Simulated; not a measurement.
# Preparing KSbO3 (R-3) as a host crystal, part 2 of 3

Before any defect goes in: KSbO3 (R-3) at rest, and how it screens a charge.

Plane-wave PAW DFT, LDA; relaxation of the host's cell and atoms; PAW set soft_1 (the session's first sound run).

So far: The structure; Host cell relaxation.

## (3) Dielectric tensors of the host

The response to a uniform electric field gives the electronic dielectric tensor.

This step: plane-wave PAW DFPT, PBEsol; dielectric tensors, Born charges and zone-centre modes of the host; PAW set soft_1.

eps/input.yaml reads:

```yaml
crystal:
  lattice:
    - [2.6802919094, 1.5474672716, 5.9333127609]
    - [-2.6802919094, 1.5474672716, 5.9333127609]
    - [0.0, -3.0949344945, 5.9333127736]
  atoms:
    - { symbol: K, position: [0.6419789792, 0.6419789792, 0.6419789792] }
    - { symbol: K, position: [0.3580210208, 0.3580210208, 0.3580210208] }
    - { symbol: Sb, position: [0.1634398189, 0.1634398189, 0.1634398189] }
    - { symbol: Sb, position: [0.8365601811, 0.8365601811, 0.8365601811] }
    - { symbol: O, position: [0.4419544434, 0.0361186408, 0.830015944] }
    - { symbol: O, position: [0.5580455566, 0.9638813592, 0.169984056] }
    - { symbol: O, position: [0.0361186408, 0.830015944, 0.4419544434] }
    - { symbol: O, position: [0.9638813592, 0.169984056, 0.5580455566] }
    - { symbol: O, position: [0.830015944, 0.4419544434, 0.0361186408] }
    - { symbol: O, position: [0.169984056, 0.5580455566, 0.9638813592] }
basis:
  ecutwfc: 420
hamiltonian:
  xc: pbesol
  pseudopotentials: { kind: paw, paw: { folder: soft_1 }, xc_functional: pbe }
kpoints:
  mp_grid: { grid: [5, 5, 5] }
scf:
  occupations: { method: fixed }
  max_iter: 100
phonons:
  method: dfpt
  dielectric: true
  rigid_motions: translations
```

Run with:

```bash
> dft run input.yaml --threads 4 --pin off --max-ram 15073MiB --backend cpu --events-out ev --progress --plain --runs-dir out
```

Numbers of over 12 decimals in the logs are rounded to 6 here.

Log:

```text
[...]
Crystal: 10 atoms, lattice volume = 147.656 Å³
Basis set: ecut = 420 eV, 2821 PW (Γ), exchange–correlation on 90×90×90 points (8 copies of the dense FFT grid, shifted against one another)
Bands: 52, of which v1, the nominal top of the filled ones, is band 42 counted from 1 (41 counted from 0)
Symmetry: 6 space group operations
k-points: 63 of 125 (irreducible under 1 space group operation, time reversal used)
[...]
SCF iter   1: F=—  HF=-19218.862172 eV  |F-HF|=—  |Δ(HF+E_count)|=         —  Δρ=6.49e-2  dr2=1.13e1  ethr=3.10e-3  ⟨swp⟩=5.0  Hψ=12468  notcnv=0  defer=394
[...]
SCF iter  12: F=-19214.743310 eV  HF=-19214.743310 eV  |F-HF|=1.82e-11  |Δ(HF+E_count)|=  1.96e-10  Δρ=6.88e-8  dr2=1.03e-11  ethr=1.00e-12  ⟨swp⟩=6.0  Hψ=14918  notcnv=0
SCF 1 converged in 12 iterations: F = -19214.743310 eV  dr2 = 1.03e-11
[...]
NSCF: frozen V_eff on 13 k-points
DFPT response loops at Γ: preconditioner auto → Resta (q_TF=auto, 2.483 Å⁻¹)  ε∞=4.4 (no band partly filled); β = 1.00, the filter's whole step (`scf.mixing.beta` (0.50) is not read by the response loops at its default; [...]
── the response to a field inside a basis, on 6×6×6 k-points: an SCF that follows is theirs, and a resumed run solves both again ──
Bands: 43, of which v1, the nominal top of the filled ones, is band 42 counted from 1 (41 counted from 0)
k-points: 38 of 216
[...]
Eigensolver: Dense (38 Hₖ)
SCF iter   1: F=—  HF=-19214.126950 eV  |F-HF|=—  |Δ(HF+E_count)|=         —  Δρ=5.77e-4  dr2=1.62e-4  ethr=1.00e-1
[...]
SCF iter   5: F=-19214.127087 eV  HF=-19214.127086 eV  |F-HF|=1.56e-7  |Δ(HF+E_count)|=   3.05e-7  Δρ=7.14e-6  dr2=7.33e-8  ethr=8.70e-10
SCF 1 converged in 5 iterations: F = -19214.127087 eV  dr2 = 7.33e-8
[...]
SCF converged after 12 iterations
Free energy (F): -19214.743310 eV
[...]
Internal energy: -19214.743310 eV  (E = F + TS)
E sigma→0 (E₀):  -19214.743310 eV
Fermi energy:    5.837714 eV
[...]
--- Band table (eV; the first three rows and the last of 63) ---
[...]
[... further k-points left out ...]
--- Phonons (Γ-DFPT): 7 representative perturbations + reference, on 63 of 125 k-points (Σ response iterations 27) ---
  k mesh reduced under 1 symmetry operation, with k and −k counted as one. Each operation leaves every solved perturbation unchanged. A smaller set is not considered because the run solves the response to a homogeneous field
  ASR residual: 2.092e-5 → 0.000e0 eV/Å²; symmetrization residual: 5.269e-6 eV/Å²
  ASR residual per site (eV/Å²): 1.72e-5 1.72e-5 2.09e-5 2.09e-5 1.36e-5 1.36e-5 1.29e-5 1.29e-5 1.33e-5 1.33e-5
  Γ frequencies (cm⁻¹): 0.00 0.00 0.00 141.77 141.77 145.32 163.08 163.08 164.38 165.66 201.63 201.63 249.76 269.15 293.13 293.13 302.85 302.85 481.55 481.55 500.32 500.32 545.23 545.23 582.34 599.46 651.37 651.37 652.68 653.11
  ε∞ (high-frequency dielectric tensor):
        3.483188    -0.000000    -0.000000
        0.000000     3.483188    -0.000000
       -0.000000    -0.000000     2.840473
  ε⁰ (static dielectric tensor: ions relaxed, cell fixed):
        8.108968     0.000000     0.000000
        0.000000     8.108968    -0.000000
        0.000000    -0.000000     5.573057
  ε⁰ − ε∞ (ionic part):
        4.625780     0.000000     0.000000
        0.000000     4.625780    -0.000000
        0.000000    -0.000000     2.732584
  softest optical mode at Γ: 141.77 cm⁻¹; the repairs (sum rule, projections) moved no ω² at Γ by more than (1.71 cm⁻¹)²
  Born effective charges Z* (e; rows j = field, columns β = displacement):
    site 0:
         1.12621   -0.02166    0.00000
         0.02166    1.12621    0.00000
        -0.00000    0.00000    1.51448
    site 1:
         1.12621   -0.02166    0.00000
         0.02166    1.12621    0.00000
        -0.00000    0.00000    1.51448
    site 2:
         4.86226    0.01342   -0.00000
        -0.01342    4.86226   -0.00000
         0.00000   -0.00000    2.64602
    site 3:
         4.86226    0.01342   -0.00000
        -0.01342    4.86226   -0.00000
         0.00000   -0.00000    2.64602
    site 4:
        -2.30588   -0.49764   -0.06220
        -0.50313   -1.68644    0.18553
        -0.07483    0.24780   -1.38683
    site 5:
        -2.30588   -0.49764   -0.06220
        -0.50313   -1.68644    0.18553
        -0.07483    0.24780   -1.38683
    site 6:
        -1.40795   -0.01529    0.19177
        -0.02078   -2.58436   -0.03890
         0.25202   -0.05910   -1.38683
    site 7:
        -1.40795   -0.01529    0.19177
        -0.02078   -2.58436   -0.03890
         0.25202   -0.05910   -1.38683
    site 8:
        -2.27464    0.52116   -0.12957
         0.51567   -1.71767   -0.14663
        -0.17719   -0.18870   -1.38683
    site 9:
        -2.27464    0.52116   -0.12957
         0.51567   -1.71767   -0.14663
        -0.17719   -0.18870   -1.38683
  Z* charge neutrality: 1.889e-2 e pre-enforcement
  solved inside a basis spanned on kpoints, on 6×6×6 k-points, its susceptibility summed on 10×10×10: ε∞ is read to err by 2.6e-2, Z* by 2.3e-2 e (field_mesh: kpoints solves on kpoints); Z* is corrected for what the basis lacks
  optical modes at Γ without the LO–TO term, one row a degenerate level:
      ω (cm⁻¹)  modes    IR ((D/Å)²/amu)
        141.77      2             1.9462
[...]
optical modes at Γ + LO–TO along q̂ = [1.0000, 0.0000, 0.0000]:
      ω (cm⁻¹)  modes    IR ((D/Å)²/amu)
[...]
optical modes at Γ + LO–TO along q̂ = [0.0000, 1.0000, 0.0000]:
      ω (cm⁻¹)  modes    IR ((D/Å)²/amu)
[...]
optical modes at Γ + LO–TO along q̂ = [0.0000, 0.0000, 1.0000]:
      ω (cm⁻¹)  modes    IR ((D/Å)²/amu)
[...]
249.76      1             0.0000
        271.51      1             0.2540
        293.13      2            24.2167
        302.85      2             0.0000
        481.55      2             0.0000
        500.32      2            41.6316
        545.23      2            28.3934
        599.46      1             0.0000
        643.52      1             4.8951
        651.37      2             0.0000
        653.11      1             0.0000
        671.78      1            15.5509
```

The job ended after 3 min (4 threads of Intel Xeon Platinum 8488C (Sapphire Rapids), shared host; peak memory 2.3 GiB).

The column dr2 measures how far the density is from self-consistency, as an energy; F and HF (Harris–Foulkes) agree once it is small.

Electronic dielectric tensor:

```
3.48 0.00 0.00
0.00 3.48 0.00
0.00 0.00 2.84
```

Static dielectric tensor:

```
8.11 0.00 0.00
0.00 8.11 0.00
0.00 0.00 5.57
```

The principal values of the electronic dielectric tensor are 2.84, 3.48 and 3.48. The principal values of the static dielectric tensor are 5.57, 8.11 and 8.11.

## (4) Primitive cell on a dense mesh

A dense mesh gives the host's converged energy, against which the supercell's sampling is tested.

This step: plane-wave PAW DFT, LDA; single point of the host's primitive cell on a dense mesh; PAW set soft_1.

dense/input.yaml, as its differences from eps/input.yaml of step 3:

```diff
@@ -18,13 +18,10 @@
   ecutwfc: 420
+  xc_grid: 2
 hamiltonian:
-  xc: pbesol
+  xc: lda
   pseudopotentials: { kind: paw, paw: { folder: soft_1 }, xc_functional: pbe }
 kpoints:
-  mp_grid: { grid: [5, 5, 5] }
+  mp_grid: { grid: [6, 6, 6] }
 scf:
-  occupations: { method: fixed }
-  max_iter: 100
-phonons:
-  method: dfpt
-  dielectric: true
-  rigid_motions: translations
+  occupations: { method: fermi_dirac, width: 0.01 }
+  max_iter: 80
```

Log:

```text
[...]
Crystal: 10 atoms, lattice volume = 147.656 Å³
Basis set: ecut = 420 eV, 2821 PW (Γ), exchange–correlation on 90×90×90 points (8 copies of the dense FFT grid, shifted against one another)
Bands: 52, of which v1, the nominal top of the filled ones, is band 42 counted from 1 (41 counted from 0)
Symmetry: 6 space group operations
[...]
k-points: 40 of 216
[...]
SCF iter   1: F=—  HF=-19001.765897 eV  |F-HF|=—  |Δ(HF+E_count)|=         —  Δρ=6.38e-2  dr2=1.13e1  ethr=3.10e-3  ⟨swp⟩=8.2  Hψ=9521  notcnv=0  defer=7
[...]
SCF iter   9: F=-18997.408327 eV  HF=-18997.408327 eV  |F-HF|=5.06e-9  |Δ(HF+E_count)|=   1.79e-7  Δρ=2.49e-6  dr2=1.41e-8  ethr=1.76e-10  ⟨swp⟩=3.0  Hψ=4825  notcnv=0
SCF 1 converged in 9 iterations: F = -18997.408327 eV  dr2 = 1.41e-8
[...]
SCF converged after 9 iterations
Free energy (F): -18997.408327 eV
[...]
Internal energy: -18997.408327 eV  (E = F + TS)
E sigma→0 (E₀):  -18997.408327 eV
Fermi energy:    7.101943 eV
[...]
```

Run time: 3.4 s. Hardware: 4 threads; peak memory 0.61 GiB.

## (5) Self-consistent run

This step: plane-wave PAW DFT, LDA; single point of the defect-free supercell, a test of its k-points; PAW set soft_1.

System of this step: KSbO3 (R-3). The structure is trigonal, space group R-3 (No. 148). The conventional cell has a = 5.361 Å, b = 5.361 Å, c = 17.800 Å, α = 90.00°, β = 90.00°, γ = 120.00°. Nearest to K lie 6 O at 2.54 to 2.79 Å. Nearest to Sb lie 6 O at 1.99 to 2.01 Å. Nearest to O lie 2 Sb at 1.99 to 2.01 Å and 2 K at 2.54 to 2.79 Å. O has 2 Sb at 1.99 to 2.01 Å and 2 K at 2.54 to 2.79 Å nearest. O has 2 Sb at 1.99 to 2.01 Å and 2 K at 2.54 to 2.79 Å nearest. Farther neighbours and most contacts between anions are not listed.

pristine.sampling/input.yaml reads:

```yaml
crystal:
  lattice:
    - [-5.3605838187, 9.2848035323, -2.54e-08]
    - [-10.7211676375, 0.0, 0.0]
    - [-2.6802919094, 1.5474672716, 5.9333127609]
  atoms:
    - { symbol: K, position: [0.1790105104, 0.1790105104, 0.9259369376] }
    - { symbol: K, position: [0.3209894896, 0.3209894896, 0.0740630624] }
    - { symbol: Sb, position: [0.4182800906, 0.4182800906, 0.4903194567] }
    - { symbol: Sb, position: [0.0817199094, 0.0817199094, 0.5096805433] }
    - { symbol: O, position: [0.084992028, 0.2790227783, 0.3080890282] }
    - { symbol: O, position: [0.415007972, 0.2209772217, 0.6919109718] }
    - { symbol: O, position: [0.2790227783, 0.4819406796, 0.3080890282] }
    - { symbol: O, position: [0.2209772217, 0.0180593204, 0.6919109718] }
    - { symbol: O, position: [0.4819406796, 0.084992028, 0.3080890282] }
    - { symbol: O, position: [0.0180593204, 0.415007972, 0.6919109718] }
    - { symbol: K, position: [0.1790105104, 0.6790105104, 0.9259369376] }
    - { symbol: K, position: [0.3209894896, 0.8209894896, 0.0740630624] }
    - { symbol: Sb, position: [0.4182800906, 0.9182800906, 0.4903194567] }
    - { symbol: Sb, position: [0.0817199094, 0.5817199094, 0.5096805433] }
    - { symbol: O, position: [0.084992028, 0.7790227783, 0.3080890282] }
    - { symbol: O, position: [0.415007972, 0.7209772217, 0.6919109718] }
    - { symbol: O, position: [0.2790227783, 0.9819406796, 0.3080890282] }
    - { symbol: O, position: [0.2209772217, 0.5180593204, 0.6919109718] }
    - { symbol: O, position: [0.4819406796, 0.584992028, 0.3080890282] }
    - { symbol: O, position: [0.0180593204, 0.915007972, 0.6919109718] }
    - { symbol: K, position: [0.6790105104, 0.1790105104, 0.9259369376] }
    - { symbol: K, position: [0.8209894896, 0.3209894896, 0.0740630624] }
    - { symbol: Sb, position: [0.9182800906, 0.4182800906, 0.4903194567] }
    - { symbol: Sb, position: [0.5817199094, 0.0817199094, 0.5096805433] }
    - { symbol: O, position: [0.584992028, 0.2790227783, 0.3080890282] }
    - { symbol: O, position: [0.915007972, 0.2209772217, 0.6919109718] }
    - { symbol: O, position: [0.7790227783, 0.4819406796, 0.3080890282] }
    - { symbol: O, position: [0.7209772217, 0.0180593204, 0.6919109718] }
    - { symbol: O, position: [0.9819406796, 0.084992028, 0.3080890282] }
    - { symbol: O, position: [0.5180593204, 0.415007972, 0.6919109718] }
    - { symbol: K, position: [0.6790105104, 0.6790105104, 0.9259369376] }
    - { symbol: K, position: [0.8209894896, 0.8209894896, 0.0740630624] }
    - { symbol: Sb, position: [0.9182800906, 0.9182800906, 0.4903194567] }
    - { symbol: Sb, position: [0.5817199094, 0.5817199094, 0.5096805433] }
    - { symbol: O, position: [0.584992028, 0.7790227783, 0.3080890282] }
    - { symbol: O, position: [0.915007972, 0.7209772217, 0.6919109718] }
    - { symbol: O, position: [0.7790227783, 0.9819406796, 0.3080890282] }
    - { symbol: O, position: [0.7209772217, 0.5180593204, 0.6919109718] }
    - { symbol: O, position: [0.9819406796, 0.584992028, 0.3080890282] }
    - { symbol: O, position: [0.5180593204, 0.915007972, 0.6919109718] }
basis:
  ecutwfc: 420
  xc_grid: 2
hamiltonian:
  xc: lda
  pseudopotentials: { kind: paw, paw: { folder: soft_1 }, xc_functional: pbe }
kpoints:
  mp_grid: { grid: [1, 1, 1], shift: [0.25, 0.25, 0.25] }
scf:
  occupations: { method: fermi_dirac, width: 0.01 }
  max_iter: 80
```

Log:

```text
[...]
Crystal: 40 atoms, lattice volume = 590.625 Å³
Basis set: ecut = 420 eV, 11471 PW (Γ), exchange–correlation on 144×144×90 points (8 copies of the dense FFT grid, shifted against one another)
Bands: 208, of which v1, the nominal top of the filled ones, is band 168 counted from 1 (167 counted from 0)
Symmetry: 8 space group operations
[...]
k-points: 1
[...]
SCF iter   1: F=—  HF=-76006.991208 eV  |F-HF|=—  |Δ(HF+E_count)|=         —  Δρ=6.38e-2  dr2=4.54e1  ethr=3.10e-3  ⟨swp⟩=7.0  Hψ=921  notcnv=0  defer=13
[...]
SCF iter  10: F=-75989.562734 eV  HF=-75989.562734 eV  |F-HF|=1.27e-8  |Δ(HF+E_count)|=   9.74e-7  Δρ=2.34e-6  dr2=5.11e-8  ethr=1.76e-10  ⟨swp⟩=3.0  Hψ=486  notcnv=0
SCF 1 converged in 10 iterations: F = -75989.562734 eV  dr2 = 5.11e-8
[...]
SCF converged after 10 iterations
Free energy (F): -75989.562734 eV
[...]
Internal energy: -75989.562734 eV  (E = F + TS)
E sigma→0 (E₀):  -75989.562734 eV
Fermi energy:    7.273078 eV
[...]
```

The job ended after 3.5 s (4 threads; peak memory 0.97 GiB; 12 s of CPU time).

This step gave:

```
energy over dense mesh : 0.001764 eV/atom
```

[end of part 2 of 3]

[Logs are printed without paths, hosts, clocks, repeated set-up lines and the standing remarks that a program may print on its own settings, such as how far it seeks lower states.]

[Hosts, paths, dates, database ids (printed as entryN), source tags and the programs' standing remarks are cut or masked in the printed files.]

[Runs of the host that timed out are not shown.]

[For some hosts the program warned that the k-mesh of the response run may be too coarse for force constants and the static dielectric constant; such warnings are not always shown.]
